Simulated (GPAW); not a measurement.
# BaF2 (Frankdicksonite): dielectric function, part 2 of 2

What do local fields and a kernel do to the response of BaF2 (Frankdicksonite)?

GPAW 26.7.0; PBE and many-body steps on it, plane waves.

So far. Step 4 (ALDA response): The static value is 2.32. Step 5 (RPA response, local-field cutoff (8×8×8 mesh, 79 bands …): The static value is 2.35.

## 6. RPA response, fewer bands (8×8×8 mesh, 14 bands, screening to 50 eV, broadening 0.2 eV)

Level of this step: linear response, RPA, on PBE, plane waves, PAW (GPAW).

run.py

```python
import json
import numpy as np
from gpaw.mpi import world
from gpaw.response.df import DielectricFunction

df = DielectricFunction('full.gpw',
    ecut=50,
    nbands=14,
    eta=0.2,
    frequencies={'type': 'nonlinear', 'domega0': 0.05, 'omega2': 10.0},
    intraband=False,
    txt='df.txt')
res = {'optical': {}, 'eels': []}
for d in 'x':
    y0, y = df.get_dielectric_function(direction=d, xc='RPA', filename=None)
    res['optical'][d] = [y0.real, y0.imag, y.real, y.imag]
res['w'] = df.get_frequencies()
for q_c in []:
    res['eels'].append(df.get_eels_spectrum(q_c=q_c, xc='RPA', filename=None))

if world.rank == 0:
    with open('result.json', 'w') as f:
        json.dump(res, f, default=lambda x: x.tolist())
```

Command:

```bash
$ mpirun -n 4 gpaw python run.py
```

Numbers of over 12 decimals in the logs are rounded to 6 here.

Output:

```text
Using integrator: PointIntegrator
NonLinearFrequencyDescriptor(from 0.000 to 33.043 eV, 280 points)
Nonperiodic BCs:  [False False False]
Using integrator: PointIntegrator
NonLinearFrequencyDescriptor(from 0.000 to 33.043 eV, 280 points)
Nonperiodic BCs:  [False False False]

Calculating chi0 body with:
    Ground state adapter containing:
    Number of spins: 1
    Number of kpoints: 512
    Number of irreducible kpoints: 29
    Number of completely occupied states: 12
    Number of partially occupied states: 12
    Occupied states memory: 2.861023 M / cpu

[...]
Number of spins: 1
    Number of kpoints: 512
    Number of irreducible kpoints: 29
    Number of completely occupied states: 12
    Number of partially occupied states: 12
    Occupied states memory: 2.861023 M / cpu

    Linear response parametrization:
    Number of frequency points: 280
    Planewave cutoff: 50.0
    Number of bands: 14
    Number of planewaves: 59
    Broadening (eta): 0.2
Integrating chi0 head and wings.

Symmetries of q_c:
    Direct symmetries (Uq -> q): 48
    Indirect symmetries (TUq -> q): 0
In total 48 allowed symmetries.

  [... matrices ...]
29 groups of equivalent kpoints. 94.3359375% reduction.

Integral kind: spectral function wings
```

It took 4.3 s on 4 MPI ranks of Arm Neoverse V1, shared host; peak memory 1.1 GiB.

Numbers from this step:

```yaml
eps_at_zero_frequency: 1.453
the_same_without_local_fields: 1.482
```

## 7. RPA response, scissors (8×8×8 mesh, 79 bands, screening to 50 eV, broadening 0.2 eV)

Changes to run.py since step 6:

```diff
@@ -7,3 +7,3 @@
     ecut=50,
-    nbands=14,
+    nbands=79,
     eta=0.2,
@@ -11,2 +11,3 @@
     intraband=False,
+    eshift=1.0,
     txt='df.txt')
```

Command:

```bash
$ mpirun -n 4 gpaw python run.py
```

Output:

```text
Using integrator: PointIntegrator
NonLinearFrequencyDescriptor(from 0.000 to 85.992 eV, 378 points)
Nonperiodic BCs:  [False False False]
Using integrator: PointIntegrator
NonLinearFrequencyDescriptor(from 0.000 to 85.992 eV, 378 points)
Nonperiodic BCs:  [False False False]

Calculating chi0 body with:
    Ground state adapter containing:
    Number of spins: 1
    Number of kpoints: 512
    Number of irreducible kpoints: 29
    Number of completely occupied states: 12
    Number of partially occupied states: 12
    Occupied states memory: 2.861023 M / cpu

[...]
Number of spins: 1
    Number of kpoints: 512
    Number of irreducible kpoints: 29
    Number of completely occupied states: 12
    Number of partially occupied states: 12
    Occupied states memory: 2.861023 M / cpu

    Linear response parametrization:
    Number of frequency points: 378
    Planewave cutoff: 50.0
    Number of bands: 79
    Number of planewaves: 59
    Broadening (eta): 0.2
Integrating chi0 head and wings.

Symmetries of q_c:
    Direct symmetries (Uq -> q): 48
    Indirect symmetries (TUq -> q): 0
In total 48 allowed symmetries.

  [... matrices ...]
29 groups of equivalent kpoints. 94.3359375% reduction.

Integral kind: spectral function wings
```

Wall time 7.9 s (4 MPI ranks); peak memory 1.2 GiB; 31 s of CPU time.

Numbers from this step:

- ε at zero frequency: 2.179
- the same without local fields: 2.393

The static value is 2.18.

The ε₂ has structure finer than the step of the table below, so its rows give means over 2 eV, whole bins alone (the curve runs from 0 to 39.8 eV). Peaks (eV: height): xx, no local fields 10.8: 3.83, 12.8: 2.37, 18.6: 4.33, 20.6: 3.33; xx, local fields 10.8: 3.46, 12.8: 2.13, 20.0: 1.53, 23.8: 2.53.

RPA, broadening 0.2 eV. Table of ε₂ by photon energy; means over each step:

| photon energy (eV) | xx, no local fields | xx, local fields |
| --- | --- | --- |
| 2 | 0.00647 | 0.00549 |
| 4 | 0.0160 | 0.0137 |
| 6 | 0.0387 | 0.0337 |
| 8 | 0.341 | 0.309 |
| 10 | 2.13 | 1.93 |
| 12 | 2.56 | 2.30 |
| 14 | 0.985 | 0.925 |
| 16 | 1.23 | 0.727 |
| 18 | 2.72 | 0.767 |
| 20 | 2.84 | 1.19 |
| 22 | 1.14 | 1.48 |
| 24 | 0.679 | 1.93 |
| 26 | 0.428 | 0.788 |
| 28 | 0.369 | 0.490 |
| 30 | 0.280 | 0.413 |
| 32 | 0.281 | 0.402 |
| 34 | 0.263 | 0.328 |
| 36 | 0.192 | 0.241 |
| 38 | 0.238 | 0.216 |

## 8. RPA response, more bands than the file holds (8×8×8 mesh, 237 bands, screening to 30 eV, broadening 0.2 eV)

Changes to run.py since step 7:

```diff
@@ -6,4 +6,4 @@
 df = DielectricFunction('full.gpw',
-    ecut=50,
-    nbands=79,
+    ecut=30,
+    nbands=237,
     eta=0.2,
@@ -11,3 +11,2 @@
     intraband=False,
-    eshift=1.0,
     txt='df.txt')
```

Command:

```bash
$ mpirun -n 4 gpaw python run.py
```

Output:

```text

--- the script ended with ---
AssertionError: (237, 92)
```

The job ended after 12 s (4 MPI ranks; peak memory 0.58 GiB).

The run stopped with an error after 12 s.

The fault put into this input: more bands than the file holds.

## 9. The runs together

Times are wall times on 4 MPI ranks of Arm Neoverse V1, shared host, good to a factor of about two.

| run | ε(0) | without local fields | time |
| --- | --- | --- | --- |
| RPA response | 2.26 | 2.50 | 35 s |
| ALDA response | 2.32 | 2.50 | 12 s |
| RPA response, local-field cutoff (8×8×8 mesh, 79 bands, screening to 15 eV, broadening 0.2 eV) | 2.35 | 2.50 | 10 s |
| RPA response, fewer bands (8×8×8 mesh, 14 bands, screening to 50 eV, broadening 0.2 eV) | 1.45 | 1.48 | 4.3 s |
| RPA response, scissors (8×8×8 mesh, 79 bands, screening to 50 eV, broadening 0.2 eV) | 2.18 | 2.39 | 7.9 s |

## 10. Results

| Quantity | Value |
| --- | --- |
| RPA response | ε(0) 2.26 |
| ALDA response | ε(0) 2.32 |
| RPA response, local-field cutoff (8×8×8 mesh, 79 bands, screening to 15 eV, broadening 0.2 eV) | ε(0) 2.35 |
| RPA response, fewer bands (8×8×8 mesh, 14 bands, screening to 50 eV, broadening 0.2 eV) | ε(0) 1.45 |
| RPA response, scissors (8×8×8 mesh, 79 bands, screening to 50 eV, broadening 0.2 eV) | ε(0) 2.18 |

**Reading.** In the optical limit the electronic ε(0) is 2.26, against 2.50 without local fields. ALDA response: ε(0) = 2.32. RPA response, local-field cutoff (8×8×8 mesh, 79 bands, screening to 15 eV, broadening 0.2 eV): ε(0) = 2.35. RPA response, fewer bands (8×8×8 mesh, 14 bands, screening to 50 eV, broadening 0.2 eV): ε(0) = 1.45. RPA response, scissors (8×8×8 mesh, 79 bands, screening to 50 eV, broadening 0.2 eV): ε(0) = 2.18. ε(0) converges slowly with a Γ-centred mesh, and this one is not shown settled. Unless a shift is named, the levels are those of the density functional, and only a kernel with a long-range part can bind an exciton.

[Paths, hosts, dates, memory and timing lines, banners, echoed tables and standing remarks are left out of the program output.]

[Logs are printed without paths, hosts, clocks, repeated set-up lines and the standing remarks that a program may print on its own settings, such as how far it seeks lower states.]

[Runs of the session that timed out or met a known fault of the program may be left out.]

[Hosts, paths, dates, database ids (printed as entryN), source tags and the programs' standing remarks are cut or masked in the printed files.]
